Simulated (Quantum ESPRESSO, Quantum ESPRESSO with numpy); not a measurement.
# Carriers in MgS, part 2 of 2

Wanted: the gap, valleys, effective masses and constant-relaxation-time transport of MgS.

Quantum ESPRESSO 7.5; DFT LDA, scalar-relativistic, plane waves, GBRV ultrasoft pseudopotentials.

So far. Step 6 (Bands along a path): On this path the gap is direct, 3.35 eV, with the valence top at Γ and the conduction bottom at Γ. Step 9 (Curvature at the band edges): The refined gap is 3.349 eV, within a few meV of the value on the ground-state mesh.

**10. Transport from the interpolated bands**

The bands are interpolated by star functions and summed on a fine mesh. With rigid bands and one relaxation time τ, the Seebeck coefficient is free of τ and the conductivities scale with it.

This step: DFT LDA, scalar-relativistic, plane waves, GBRV ultrasoft pseudopotentials (Quantum ESPRESSO with numpy post-processing).

This step gave:

```yaml
hole_density_of_states_mass_at_300_k: 1.61 m_e, all valleys
electron_density_of_states_mass_at_300_k: 0.255 m_e, all valleys; rough where light
gap_used: 3.349 eV
```

Rigid bands, constant relaxation time; rows that the mesh does not resolve are left out; y agrees with x. Transport, by row, the first 40 of 47 rows:

| T (K) | doping (cm^-3, + holes) | mu - E_VBM (eV) | S x (uV/K) | S z (uV/K) | sigma/tau x (1/(Ω m s)) | sigma/tau z (1/(Ω m s)) | kappa_e/tau x (W/(m K s)) | kappa_e/tau z (W/(m K s)) | S² sigma/tau x (W/(m K² s)) | S² sigma/tau z (W/(m K² s)) | R_H, B along z (cm³/C) | Lorenz number (1e-8 V²/K²) | conductivity mass (m_e) | minority/majority carriers | mean S with tau ~ 1/DOS (uV/K) |
| --- | --- | --- | --- | --- | --- | --- | --- | --- | --- | --- | --- | --- | --- | --- | --- |
| 300 | -1.00e21 | 4.275 | -27.8 | -39.6 | 5.80e19 | 6.97e19 | 4.46e14 | 5.25e14 | 4.47e10 | 1.09e11 | -0.00613 | 2.54 | 0.455 | 7.90e-74 | 30.1 |
| 300 | -3.00e20 | 3.891 | -19.1 | -18.9 | 2.37e19 | 2.40e19 | 1.71e14 | 1.74e14 | 8.62e9 | 8.59e9 | -0.0208 | 2.41 | 0.356 | 7.30e-67 | -5.3 |
| 300 | -1.00e20 | 3.631 | -37.7 | -37.3 | 9.24e18 | 9.38e18 | 6.57e13 | 6.68e13 | 1.31e10 | 1.31e10 | -0.0624 | 2.37 | 0.303 | 5.10e-62 | -20.5 |
| 300 | -3.00e19 | 3.478 | -77.4 | -77 | 3.02e18 | 3.12e18 | 2.02e13 | 2.07e13 | 1.81e10 | 1.85e10 | -0.208 | 2.22 | 0.277 | 6.30e-59 | -47.4 |
| 300 | -1.00e19 | 3.404 | -139.3 | -138.8 | 1.04e18 | 1.08e18 | 6.42e12 | 6.63e12 | 2.02e10 | 2.08e10 | -0.626 | 2.05 | 0.267 | 3.30e-57 | -102.3 |
| 300 | -3.00e18 | 3.355 | -227.6 | -226.9 | 3.18e17 | 3.30e17 | 1.83e12 | 1.90e12 | 1.65e10 | 1.70e10 | -2.08 | 1.92 | 0.262 | 7.50e-56 | -184 |
| 300 | -1.00e18 | 3.321 | -317.5 | -316.6 | 1.06e17 | 1.11e17 | 5.98e11 | 6.21e11 | 1.07e10 | 1.11e10 | -6.25 | 1.87 | 0.261 | 8.30e-55 | -270.7 |
| 300 | -1.00e17 | 3.259 | -513.6 | -512.7 | 1.07e16 | 1.11e16 | 5.93e10 | 6.15e10 | 2.82e9 | 2.92e9 | -62.5 | 1.85 | 0.26 | 9.10e-53 | -465.5 |
| 300 | 1.00e17 | 0.1612 | 786.6 | 727.1 | 9.62e14 | 6.01e15 | 6.88e9 | 2.80e10 | 5.95e8 | 3.18e9 | 59.6 | 1.76 | 1.07 | 9.20e-53 | 679.4 |
| 300 | 1.00e18 | 0.1016 | 588.3 | 528.9 | 9.63e15 | 6.00e16 | 6.89e10 | 2.80e11 | 3.33e9 | 1.68e10 | 5.96 | 1.76 | 1.07 | 9.20e-55 | 481.2 |
| 300 | 3.00e18 | 0.0729 | 494 | 434.7 | 2.89e16 | 1.79e17 | 2.07e11 | 8.39e11 | 7.05e9 | 3.38e10 | 1.99 | 1.76 | 1.07 | 1.00e-55 | 387 |
| 300 | 1.00e19 | 0.0407 | 391.4 | 332.6 | 9.66e16 | 5.87e17 | 6.97e11 | 2.79e12 | 1.48e10 | 6.49e10 | 0.596 | 1.79 | 1.08 | 8.70e-57 | 285 |
| 300 | 3.00e19 | 0.0094 | 300 | 242.3 | 2.92e17 | 1.68e18 | 2.14e12 | 8.29e12 | 2.62e10 | 9.89e10 | 0.2 | 1.85 | 1.12 | 8.70e-58 | 194.9 |
| 300 | 1.00e20 | -0.0311 | 208.3 | 152.7 | 9.84e17 | 4.93e18 | 7.62e12 | 2.67e13 | 4.27e10 | 1.15e11 | 0.0624 | 2.03 | 1.22 | 5.40e-59 | 105.1 |
| 300 | 3.00e20 | -0.0818 | 148 | 90.7 | 3.00e18 | 1.14e19 | 2.49e13 | 7.24e13 | 6.56e10 | 9.40e10 | 0.0261 | 2.34 | 1.46 | 2.50e-60 | 39.2 |
| 300 | 1.00e21 | -0.1573 | 110.9 | 60.9 | 1.05e19 | 2.36e19 | 7.93e13 | 1.76e14 | 1.29e11 | 8.74e10 | 0.0126 | 2.51 | 1.9 | 4.10e-62 | 1.5 |
| 600 | -1.00e21 | 4.254 | -51.8 | -64.6 | 5.77e19 | 6.81e19 | 9.76e14 | 1.09e15 | 1.55e11 | 2.84e11 | -0.00615 | 2.76 | 0.461 | 3.80e-37 | 48.8 |
| 600 | -3.00e20 | 3.885 | -38.6 | -39 | 2.34e19 | 2.37e19 | 3.35e14 | 3.43e14 | 3.49e10 | 3.61e10 | -0.0209 | 2.39 | 0.36 | 1.60e-33 | -11.5 |
| 600 | -1.00e20 | 3.623 | -73.4 | -72.8 | 9.09e18 | 9.23e18 | 1.21e14 | 1.24e14 | 4.90e10 | 4.89e10 | -0.0626 | 2.23 | 0.308 | 7.60e-31 | -41.4 |
| 600 | -3.00e19 | 3.461 | -138.6 | -137.6 | 2.94e18 | 3.02e18 | 3.59e13 | 3.67e13 | 5.65e10 | 5.71e10 | -0.209 | 2.03 | 0.285 | 5.80e-29 | -96.5 |
| 600 | -1.00e19 | 3.37 | -217.9 | -217 | 1.01e18 | 1.04e18 | 1.16e13 | 1.19e13 | 4.78e10 | 4.88e10 | -0.626 | 1.92 | 0.277 | 1.00e-27 | -170.6 |
| 600 | -3.00e18 | 3.295 | -315.6 | -314.6 | 3.05e17 | 3.15e17 | 3.42e12 | 3.51e12 | 3.04e10 | 3.12e10 | -2.09 | 1.86 | 0.274 | 1.40e-26 | -265.8 |
| 600 | -1.00e18 | 3.234 | -408.4 | -407.4 | 1.02e17 | 1.05e17 | 1.13e12 | 1.16e12 | 1.70e10 | 1.75e10 | -6.26 | 1.85 | 0.273 | 1.40e-25 | -357.8 |
| 600 | -1.00e17 | 3.114 | -606 | -605 | 1.02e16 | 1.06e16 | 1.13e11 | 1.16e11 | 3.75e9 | 3.86e9 | -62.6 | 1.84 | 0.273 | 1.40e-23 | -555 |
| 600 | 1.00e17 | 0.3936 | 937.7 | 851.3 | 1.02e15 | 3.50e15 | 1.69e10 | 4.15e10 | 8.99e8 | 2.54e9 | 92.5 | 2.26 | 1.52 | 1.40e-23 | 781.6 |
| 600 | 1.00e18 | 0.2745 | 739.4 | 653 | 1.02e16 | 3.50e16 | 1.69e11 | 4.15e11 | 5.59e9 | 1.49e10 | 9.25 | 2.27 | 1.52 | 1.40e-25 | 583.2 |
| 600 | 3.00e18 | 0.2176 | 644.9 | 558.5 | 3.07e16 | 1.05e17 | 5.08e11 | 1.24e12 | 1.28e10 | 3.27e10 | 3.09 | 2.27 | 1.53 | 1.60e-26 | 488.7 |
| 600 | 1.00e19 | 0.1549 | 541.7 | 455.5 | 1.02e17 | 3.47e17 | 1.69e12 | 4.14e12 | 3.00e10 | 7.20e10 | 0.928 | 2.27 | 1.53 | 1.40e-27 | 385.5 |
| 600 | 3.00e19 | 0.0968 | 448.5 | 363 | 3.08e17 | 1.02e18 | 5.07e12 | 1.23e13 | 6.18e10 | 1.35e11 | 0.312 | 2.29 | 1.55 | 1.50e-28 | 292.4 |
| 600 | 1.00e20 | 0.0303 | 349.8 | 266.4 | 1.03e18 | 3.22e18 | 1.68e13 | 4.04e13 | 1.26e11 | 2.29e11 | 0.096 | 2.33 | 1.6 | 1.30e-29 | 193.7 |
| 600 | 3.00e20 | -0.0371 | 267.4 | 189.9 | 3.12e18 | 8.48e18 | 4.94e13 | 1.15e14 | 2.23e11 | 3.06e11 | 0.034 | 2.42 | 1.72 | 1.10e-30 | 112.7 |
| 600 | 1.00e21 | -0.1266 | 190 | 132.9 | 1.06e19 | 2.14e19 | 1.55e14 | 3.27e14 | 3.84e11 | 3.78e11 | 0.0112 | 2.48 | 1.98 | 6.10e-32 | 51.7 |
| 900 | -3.00e20 | 3.872 | -61.3 | -64 | 2.30e19 | 2.34e19 | 5.12e14 | 5.45e14 | 8.63e10 | 9.58e10 | -0.021 | 2.52 | 0.366 | 3.50e-22 | -17.1 |
| 900 | -1.00e20 | 3.607 | -105.8 | -105.6 | 8.86e18 | 9.01e18 | 1.70e14 | 1.76e14 | 9.93e10 | 1.00e11 | -0.0628 | 2.15 | 0.316 | 3.20e-20 | -62.8 |
| 900 | -3.00e19 | 3.43 | -183.7 | -182.7 | 2.84e18 | 2.91e18 | 5.00e13 | 5.14e13 | 9.59e10 | 9.71e10 | -0.209 | 1.96 | 0.295 | 1.00e-18 | -134.6 |
| 900 | -1.00e19 | 3.317 | -269.2 | -268.2 | 9.69e17 | 9.94e17 | 1.64e13 | 1.68e13 | 7.02e10 | 7.15e10 | -0.628 | 1.88 | 0.288 | 1.30e-17 | -217.1 |
| 900 | -3.00e18 | 3.214 | -369.5 | -368.4 | 2.93e17 | 3.01e17 | 4.88e12 | 5.00e12 | 4.00e10 | 4.08e10 | -2.09 | 1.85 | 0.286 | 1.70e-16 | -316.1 |
| 900 | -1.00e18 | 3.126 | -463.1 | -462.1 | 9.79e16 | 1.01e17 | 1.62e12 | 1.66e12 | 2.10e10 | 2.15e10 | -6.28 | 1.84 | 0.285 | 1.60e-15 | -409.3 |
| 900 | -1.00e17 | 2.946 | -661.1 | -660 | 9.80e15 | 1.01e16 | 1.62e11 | 1.66e11 | 4.28e9 | 4.39e9 | -62.8 | 1.84 | 0.285 | 1.60e-13 | -607.1 |
| 900 | 1.00e17 | 0.6612 | 1023 | 951.2 | 1.05e15 | 2.45e15 | 2.32e10 | 5.38e10 | 1.10e9 | 2.22e9 | 96.5 | 2.44 | 1.85 | 1.60e-13 | 857.6 |

Mean of the diagonal. Table of Seebeck coefficient by p-type doping:

| p-type doping (cm^-3) | 300 K (μV/K) | 600 K (μV/K) | 900 K (μV/K) |
| --- | --- | --- | --- |
| 1.0e17 | 767 | 909 | 999 |
| 1.0e18 | 568 | 711 | 801 |
| 3.0e18 | 474 | 616 | 706 |
| 1.0e19 | 372 | 513 | 603 |
| 3.0e19 | 281 | 420 | 509 |
| 1.0e20 | 190 | 322 | 408 |
| 3.0e20 | 129 | 242 | 319 |
| 1.0e21 | 94.2 | 171 | 233 |

Density of states against energy, zero at the valence-band maximum; read off at these points:

energy (eV), density of states (states/eV/cell) and a bar:
```
     -1.4       3.59 #############
     -1.2       4.31 ################
     -1.0       5.45 ####################
     -0.8       5.90 ######################
     -0.6       8.16 ##############################
     -0.4       4.07 ###############
     -0.2       1.89 #######
      0.0       0.08 
      0.2       0.00 
      0.4       0.00 
      0.6       0.00 
      0.8       0.00 
      1.0       0.00 
      1.2       0.00 
      1.4       0.00 
      1.6       0.00 
      1.8       0.00 
      2.0       0.00 
      2.2       0.00 
      2.4       0.00 
      2.6       0.00 
      2.8       0.00 
      3.0       0.00 
      3.2       0.00 
      3.4       0.02 
      3.6       0.05 
      3.8       0.07 
      4.0       0.10 
      4.2       0.20 #
      4.4       0.77 ###
      4.6       1.71 ######
      4.8       3.23 ############
```

Settings: bands on 18×18×10 points, 1432 star functions (5 a point), sums on 108×108×60; no shift of the gap.

The thermal density-of-states mass of electrons, 0.26 mₑ, agrees with 0.25 mₑ from the curvature and the valley count.

**11. Summary of results**

```json
{
  "gap": "3.349 eV, direct",
  "valence-band maximum": "Γ",
  "conduction-band minimum": "Γ",
  "electron masses (mₑ)": "0.244, 0.253, 0.253",
  "hole masses (mₑ)": "0.24, 3.46, 3.46",
  "Seebeck coefficient at 300 K, n-type 1e19 cm⁻³ (x, y, z)": "-139, -139, -139 µV/K",
  "Seebeck coefficient at 300 K, p-type 1e19 cm⁻³ (x, y, z)": "391, 391, 333 µV/K"
}
```

What this shows: MgS has a direct gap of 3.35 eV at this level, from Γ to Γ, with conductivity masses of 0.25 mₑ (from the curvature) for electrons and 0.63 mₑ for holes. The conduction valley is nearly isotropic. At 1e20 cm⁻³ and 300 K the power factor over τ is larger for holes, by a factor of 5.1; equal relaxation times are assumed, which favours heavy bands. Between 1e17 and 1e18 cm⁻³ the Seebeck coefficient of holes falls by 198 µV/K, the (k/e) ln 10 = 198 µV/K a decade of a non-degenerate gas. Semilocal functionals usually give gaps that are too small, and light masses that are too light along with them.

Wall times in the study that this comes from, which may hold more runs than are used here (Quantum ESPRESSO's pw.x, LDA, MgS, 4 atoms, cutoff 45 Ry), all on 4 MPI ranks of Arm Neoverse V1, shared host:

| run | k-mesh | dense mesh | runs | wall time |
| --- | --- | --- | --- | --- |
| SCF | 6×6×4 | – | 2 | 8 to 13 s each |
| cell relaxation | 6×6×4 | – | 1 | 99 s |
| states at fixed density | 18×18×10 | 18×18×10 | 1 | 72 s |
| bands at fixed density | – | – | 4 | 8.4 to 55 s each |

Each time is that of one step. Some steps read the files of earlier runs, which need not all be listed here.

[Launcher and loader lines and one remark on files are left out of these logs.]

[Logs are printed without paths, hosts, clocks, repeated set-up lines and the standing remarks that a program may print on its own settings, such as how far it seeks lower states.]

[Hosts, paths, dates, database ids (printed as entryN), source tags and the programs' standing remarks are cut or masked in the printed files.]
